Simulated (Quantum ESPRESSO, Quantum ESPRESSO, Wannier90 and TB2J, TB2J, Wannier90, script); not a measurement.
# VSe2: a test of exchange couplings that could not be completed

Aim: exchange couplings of VSe2 from a Wannier model, and a test of them on the energies of other orders.

Program: Quantum ESPRESSO, Wannier90 and TB2J. Level of theory: PBE, plane waves, collinear spins. Results are calculated unless marked as measured.

The database entry behind the starting cell differs from later determinations by our own check (c about 0.5 % long), so it need not match the best structure at ambient conditions.

## 1. Starting point

The structure is trigonal, space group P-3m1 (No. 164). Conventional cell: a = 3.355 Å, b = 3.355 Å, c = 6.134 Å, α = 90.00°, β = 90.00°, γ = 120.00°. V has 6 Se at 2.47 Å nearest. Se has 3 V at 2.47 Å nearest. Farther neighbours and most contacts between anions are not listed.

The cell is taken from the Crystallography Open Database. 

## 2. Collinear state

Isotropic couplings come from the two spin channels of a collinear state, so this run has no spin–orbit coupling. It also sets the energy scale for the windows.

Starting order: parallel moments.

The input, scf.in:

```
&control
  calculation = 'scf', prefix = 'w', outdir = './tmp', pseudo_dir = './pseudo'
/
&system
  ibrav = 0, nat = 3, ntyp = 2
  ecutwfc = 65
  occupations = 'smearing', smearing = 'fd', degauss = 0.003675
  nbnd = 31
  nspin = 2
  starting_magnetization(1) = 0.231
/
&electrons
  conv_thr = 1e-09, mixing_beta = 0.4, mixing_mode = 'plain', electron_maxstep = 100
/
CELL_PARAMETERS angstrom
 3.35500000 0.00000000 0.00000000
 -1.67750000 2.90551523 0.00000000
 0.00000000 0.00000000 6.13400000
ATOMIC_SPECIES
 V 1.0 V.upf
 Se 1.0 Se.upf
ATOMIC_POSITIONS crystal
 V 0.00000000 0.00000000 0.00000000
 Se 0.33333333 0.66666667 0.25000000
 Se 0.66666667 0.33333333 0.75000000
K_POINTS automatic
 6 6 3 0 0 0
```

Command:

```sh
OMP_NUM_THREADS=1 mpirun -n 4 pw.x -nk 4 -in scf.in > scf.out
```

Numbers of over 12 decimals in the logs are rounded to 6 here.

Output:

```text
[excerpt: banner, timings and solver notes left out]
Program PWSCF v.7.5 starts
     bravais-lattice index     =            0
     lattice parameter (alat)  =       6.3400  a.u.
     unit-cell volume          =     403.5116 (a.u.)^3
     number of atoms/cell      =            3
     number of atomic types    =            2
     number of electrons       =        45.00
     number of Kohn-Sham states=           31
     kinetic-energy cutoff     =      65.0000  Ry
     charge density cutoff     =     260.0000  Ry
     scf convergence threshold =      1.0E-09
     mixing beta               =       0.4000
     number of iterations used =            8  plain     mixing
     Exchange-correlation= PBE
                           (   1   4   3   4   0   0   0)
     celldm(1)=   6.340031  celldm(2)=   0.000000  celldm(3)=   0.000000
     celldm(4)=   0.000000  celldm(5)=   0.000000  celldm(6)=   0.000000
     crystal axes: (cart. coord. in units of alat)
               a(1) = (   1.000000   0.000000   0.000000 )
               a(2) = (  -0.500000   0.866025   0.000000 )
               a(3) = (   0.000000   0.000000   1.828316 )
     reciprocal axes: (cart. coord. in units 2 pi/alat)
               b(1) = (  1.000000  0.577350 -0.000000 )
               b(2) = (  0.000000  1.154701  0.000000 )
               b(3) = (  0.000000 -0.000000  0.546951 )
     PseudoPot. # 1 for V  read from file:
     ./pseudo/V.upf
     Pseudo is Norm-conserving + core correction, Zval = 13.0
     Generated using ONCVPSP code by D. R. Hamann
     PseudoPot. # 2 for Se read from file:
     ./pseudo/Se.upf
     Pseudo is Norm-conserving + core correction, Zval = 16.0
     Generated using ONCVPSP code by D. R. Hamann
     atomic species   valence    mass     pseudopotential
     V                13.00     1.00000     V ( 1.00)
     Se               16.00     1.00000     Se( 1.00)
     Starting magnetic structure
     atomic species   magnetization
     V               0.231
     Se              0.000
     12 Sym. Ops., with inversion, found
   Cartesian axes
     site n.     atom                  positions (alat units)
         1        V      tau(   1) = (   0.0000000   0.0000000   0.0000000  )
         2        Se     tau(   2) = (  -0.0000000   0.5773503   0.4570790  )
         3        Se     tau(   3) = (   0.5000000   0.2886751   1.3712370  )
[... cut ...]
          k = 0.3333 0.5774 0.1823 (  3567 PWs)   bands (ev):
   -53.0323 -36.5151 -36.5133 -36.5133 -36.5124 -36.4662 -36.4659 -36.4659
   -36.4639 -36.4419 -36.4419 -26.9681 -26.9681 -26.7837  -1.1571  -1.1571
     6.6090   6.6090   6.7673   7.8749   8.7328   8.7328  12.4148  12.4434
    12.4434  14.1962  14.1962  18.0686  18.6618  18.6618  21.1014
          k = 0.0000 0.1925-0.1823 (  3565 PWs)   bands (ev):
   -53.0385 -36.5112 -36.5111 -36.5100 -36.5086 -36.4687 -36.4677 -36.4675
   -36.4656 -36.4447 -36.4416 -26.9299 -26.9130 -26.8013  -2.8037  -2.0708
     6.6123   7.8985   9.0489   9.5499   9.6892  10.6365  11.6715  12.5810
    12.7426  13.7907  14.6388  19.1661  19.4699  20.8395  21.0664
          k = 0.0000 0.3849-0.1823 (  3567 PWs)   bands (ev):
   -53.0350 -36.5158 -36.5136 -36.5124 -36.5102 -36.4677 -36.4664 -36.4645
   -36.4642 -36.4430 -36.4412 -26.9734 -26.9229 -26.7912  -1.9328  -1.6233
     6.4264   6.9283   8.1343   8.9173   8.9451  10.1754  11.2548  12.6094
    12.6586  14.4695  14.5830  17.3253  18.7322  19.0141  20.2676
          k =-0.1667 0.4811-0.1823 (  3577 PWs)   bands (ev):
   -53.0335 -36.5170 -36.5168 -36.5148 -36.5129 -36.4705 -36.4659 -36.4649
   -36.4635 -36.4445 -36.4423 -26.9836 -26.9392 -26.7862  -1.4000  -1.3507
     6.0237   6.5155   8.1714   8.3965   8.7477   9.0085  11.9066  12.3675
    12.8052  13.7864  14.8782  17.2084  18.9005  19.9605  20.3449
     the Fermi energy is    11.3318 ev
!    total energy              =    -632.65232425 Ry
     estimated scf accuracy    <          1.5E-10 Ry
     smearing contrib. (-TS)   =      -0.00085312 Ry
     internal energy E=F+TS    =    -632.65147113 Ry
     The total energy is F=E-TS. E is the sum of the following terms:
     one-electron contribution =    -342.13396743 Ry
     hartree contribution      =     183.65211298 Ry
     xc contribution           =    -119.75586985 Ry
     ewald contribution        =    -354.41374683 Ry
     total magnetization       =     0.63 Bohr mag/cell
     absolute magnetization    =     0.89 Bohr mag/cell
     convergence has been achieved in  16 iterations
     XML data file, charge density, pseudopotentials, collected wavefunctions
     Called by init_run:
     Called by electrons:
     Called by c_bands:
     Called by *egterg:
     Called by h_psi:
                                        0.00s GPU  (     594 calls)
     General routines
     Parallel routines
=------------------------------------------------------------------------------=
   JOB DONE.
=------------------------------------------------------------------------------=
=------------------------------------------------------------------------------=
   JOB DONE.
=------------------------------------------------------------------------------=
```

Elapsed: 45 s, on 4 MPI ranks of Arm Neoverse N1, shared host; 3 min of CPU time.

Numbers from this step:

| Property | Result |
| --- | --- |
| Fermi energy | 11.33 eV |
| magnetization | 0.63 μB |
| absolute magnetization | 0.89 μB |

Spin moment in the sphere by atom:

```tsv
atom	spin moment in the sphere (μB)
V1	0.645
Se2	-0.045
Se3	-0.045
```

The largest moment ends at 0.65 μB, far under the largest typed one.

## 3. Non-self-consistent run

This interface needs every point of a uniform mesh, without symmetry, and many empty states for the outer window.

The input, nscf.in:

```
&control
  calculation = 'nscf', prefix = 'w', outdir = './tmp', pseudo_dir = './pseudo', verbosity = 'low'
/
&system
  ibrav = 0, nat = 3, ntyp = 2
  ecutwfc = 65
  occupations = 'smearing', smearing = 'fd', degauss = 0.003675
  nbnd = 37
  nspin = 2
  starting_magnetization(1) = 0.231
  nosym = .true., noinv = .true.
/
&electrons
  conv_thr = 1e-09, mixing_beta = 0.4, mixing_mode = 'plain', electron_maxstep = 100, diago_full_acc = .true.
/
CELL_PARAMETERS angstrom
 3.35500000 0.00000000 0.00000000
 -1.67750000 2.90551523 0.00000000
 0.00000000 0.00000000 6.13400000
ATOMIC_SPECIES
 V 1.0 V.upf
 Se 1.0 Se.upf
ATOMIC_POSITIONS crystal
 V 0.00000000 0.00000000 0.00000000
 Se 0.33333333 0.66666667 0.25000000
 Se 0.66666667 0.33333333 0.75000000
K_POINTS crystal
48
 0.0000000000 0.0000000000 0.0000000000 0.02083333
 0.0000000000 0.0000000000 0.3333333333 0.02083333
 0.0000000000 0.0000000000 0.6666666667 0.02083333
 ... (the rest of the uniform mesh)
```

Command:

```sh
OMP_NUM_THREADS=1 mpirun -n 4 pw.x -nk 4 -in nscf.in > nscf.out
```

Output:

```text
[excerpt: banner, timings and solver notes left out]
[banner, memory and clock lines left out]
     bravais-lattice index     =            0
     lattice parameter (alat)  =       6.3400  a.u.
     unit-cell volume          =     403.5116 (a.u.)^3
     number of atoms/cell      =            3
     number of atomic types    =            2
     number of electrons       =        45.00
     number of Kohn-Sham states=           37
     kinetic-energy cutoff     =      65.0000  Ry
     charge density cutoff     =     260.0000  Ry
[...]
-53.0333 -36.5171 -36.5154 -36.5138 -36.5118 -36.4711 -36.4668 -36.4646
   -36.4637 -36.4442 -36.4407 -26.9782 -26.9446 -26.7861  -1.4688  -1.2892
     6.3847   6.4885   7.9361   8.2904   8.4878   9.1166  12.0621  12.3505
    12.7674  13.6200  14.6505  18.0482  18.5541  19.8766  21.0474  21.7498
    22.9576  23.1958  23.8799  25.1055  28.2071
     the Fermi energy is    11.3746 ev
     (compare with:    11.3318 eV, computed in scf)
     XML data file, pseudopotentials, collected wavefunctions
                                        0.00s GPU  (    1047 calls)
                                        0.00s GPU  (    1047 calls)
```

Wall time 69 s (4 MPI ranks); 4.6 min of CPU time.

## 4. The interface to Wannier90, spin up

Overlaps and projections are written for Wannier90; the same call with spin_component = 'down' serves the other channel.

The input, pw2wan.in:

```
&inputpp
  outdir = './tmp', prefix = 'w', seedname = 'w_up'
  write_mmn = .true., write_amn = .true., spin_component = 'up'
/
```

Command:

```sh
OMP_NUM_THREADS=1 mpirun -n 4 pw2wannier90.x -in pw2wan.in > pw2wannier90_up.out
```

Output:

```text
[excerpt: banner, timings and solver notes left out]
[banner, memory and clock lines left out]
     Reading nscf_save data
     ./tmp/w.save/
     IMPORTANT: XC functional enforced from input :
     Exchange-correlation= PBE
                           (   1   4   3   4   0   0   0)
     Any further DFT definition will be discarded
     Please, verify this is what you really want
     Reading collected, re-writing distributed wavefunctions
      Spin CASE ( up )
  Wannier mode is: standalone
  -----------------
  *** Reading nnkp
  -----------------
[...]
[... cut ...]
    0.500005    0.288672    1.371237  1  2  1    1.000000
    0.500005    0.288672    1.371237  1  3  1    1.000000
  Reading data about k-point neighbours
  All neighbours are found
  Opening pp-files
  *** Compute  A projections
  Number of local k points =       96
  AMN calculated
  ---------------
  *** Compute  M
  ---------------
  Number of local k points =       96
  MMN calculated
  *** Orbital terms are not computed
  *** SHC terms are not computed
  ----------------
  *** Write bands
  ----------------
  *** Plot info is not printed
  *** Parity info is not printed
  ------------
  *** Stop pp
  ------------
     Internal routines:
     Internal routines:
```

Elapsed: 13 s, on 4 MPI ranks.

## 5. Subspace and localisation, spin up

Wannier90 first disentangles the subspace, then fixes the gauge.

The input, w_up.win:

```
num_wann = 14
num_bands = 23
exclude_bands = 1-14
dis_win_max = 25.18
dis_froz_max = 13.33
dis_num_iter = 200
dis_conv_tol = 1e-7
dis_mix_ratio = 0.8
num_iter = 100
conv_tol = 1e-6
conv_window = 4
num_print_cycles = 50
guiding_centres = true
write_hr = true
write_xyz = true
begin projections
f=0.000000,0.000000,0.000000:s;d
f=0.333333,0.666667,0.250000:s;p
f=0.666667,0.333333,0.750000:s;p
end projections
begin unit_cell_cart
ang
 3.35500000 0.00000000 0.00000000
 -1.67750000 2.90551523 0.00000000
 0.00000000 0.00000000 6.13400000
end unit_cell_cart
begin atoms_frac
V 0.00000000 0.00000000 0.00000000
Se 0.33333333 0.66666667 0.25000000
Se 0.66666667 0.33333333 0.75000000
end atoms_frac
mp_grid = 4 4 3
begin kpoints
 0.0000000000 0.0000000000 0.0000000000
 0.0000000000 0.0000000000 0.3333333333
 0.0000000000 0.0000000000 0.6666666667
 ... (the rest of the uniform mesh)
end kpoints
```

Command:

```sh
OMP_NUM_THREADS=1 mpirun -n 4 wannier90.x w_up > wannier90_up.out
```

Output:

```text
[excerpt: banners, tables of k-points and intermediate centres left out]
                                    SYSTEM
                                    ------
                              Lattice Vectors (Ang)
                    a_1     3.355000   0.000000   0.000000
                    a_2    -1.677500   2.905515   0.000000
                    a_3     0.000000   0.000000   6.134000
                   Unit Cell Volume:      59.79425  (Ang^3)
                        Reciprocal-Space Vectors (Ang^-1)
                    b_1     1.872783   1.081251  -0.000000
[...]
 All done: wannier90 exiting
```

Read from the output:

* gauge-invariant spread: 15.40 Å²
* diagonal spread: 0.01392 Å²
* off-diagonal spread: 2.837 Å²
* total spread: 18.25 Å²

Interpolated by postw90 (geninterp) along a path through the zone, the model misses the run's bands near the Fermi energy by 18 meV r.m.s. (69 meV at most).

## 6. Subspace and localisation, spin down

w_dn.win is the same file as w_up.win; the overlaps are those of the other spin channel.

Command:

```sh
OMP_NUM_THREADS=1 mpirun -n 4 wannier90.x w_dn > wannier90_dn.out
```

Output:

```text
[excerpt: banners, tables of k-points and intermediate centres left out]
                                    SYSTEM
                                    ------
                              Lattice Vectors (Ang)
                    a_1     3.355000   0.000000   0.000000
                    a_2    -1.677500   2.905515   0.000000
                    a_3     0.000000   0.000000   6.134000
                   Unit Cell Volume:      59.79425  (Ang^3)
                        Reciprocal-Space Vectors (Ang^-1)
                    b_1     1.872783   1.081251  -0.000000
[...]
 All done: wannier90 exiting
```

Hardware: 4 MPI ranks.

This step gave:

- gauge-invariant spread: 15.23 Å²
- diagonal spread: 0.01234 Å²
- off-diagonal spread: 2.844 Å²
- total spread: 18.08 Å²

Interpolated by postw90 (geninterp) along a path through the zone, the model misses the run's bands near the Fermi energy by 16 meV r.m.s. (74 meV at most).

## 7. Couplings by TB2J

Command:

```sh
OMP_NUM_THREADS=1 wann2J.py --posfile POSCAR --efermi 11.3318 --kmesh 9 9 5 --elements V --prefix_up w_up --prefix_down w_dn --emin -15.9 --nz 60 --rcut 8 --np 1 --output_path TB2J_results > tb2j.out
```

Output:

```text
TB2J version 0.9.22
Copyright (C) 2018-2026  TB2J group.
This software is distributed with the 2-Clause BSD License, without any warranty. For more details, see the LICENSE file delivered with this software.
Reading atomic structure from file ./POSCAR.
Reading Wannier90 hamiltonian: spin up.
Reading Wannier90 hamiltonian: spin down.
Starting to calculate exchange.
Using CPU for calculation.
starting to prepare eigenvalues and eigenvectors for 405 k-points...
Finished preparing eigenvalues and eigenvectors.
starting to prepare eigenvalues and eigenvectors for 405 k-points...
Finished preparing eigenvalues and eigenvectors.
A gap is found at -15.244780, set emin to it.
Green's function Calculation started.
All calculation finished. The results are in TB2J_results directory.
```

The first shells as TB2J gives them (meV; mean, least and largest), not tested:

```tsv
pair	distance (Å)	pairs	mean	least	largest
V-V	3.355	6	1.35	1.05	1.63
V-V	5.811	6	1.08	1.000	1.16
V-V	6.134	2	0.415	0.415	0.415
V-V	6.710	6	-0.689	-0.777	-0.576
```

[end of part 1 of 2]

[Logs and program files are shortened in this print: banners, set-up blocks, solver, clock and traceback lines can be left out without a mark of their own.]

[Logs are printed without paths, hosts, clocks, repeated set-up lines and the standing remarks that a program may print on its own settings, such as how far it seeks lower states.]

[Hosts, paths, dates, database ids (printed as entryN), source tags and the programs' standing remarks are cut or masked in the printed files.]

[Where a cell is said to come from a database of computed structures, the database is the Materials Project.]

[Lattice constants of own cells that a recipe calls measured were typed without a cited source.]
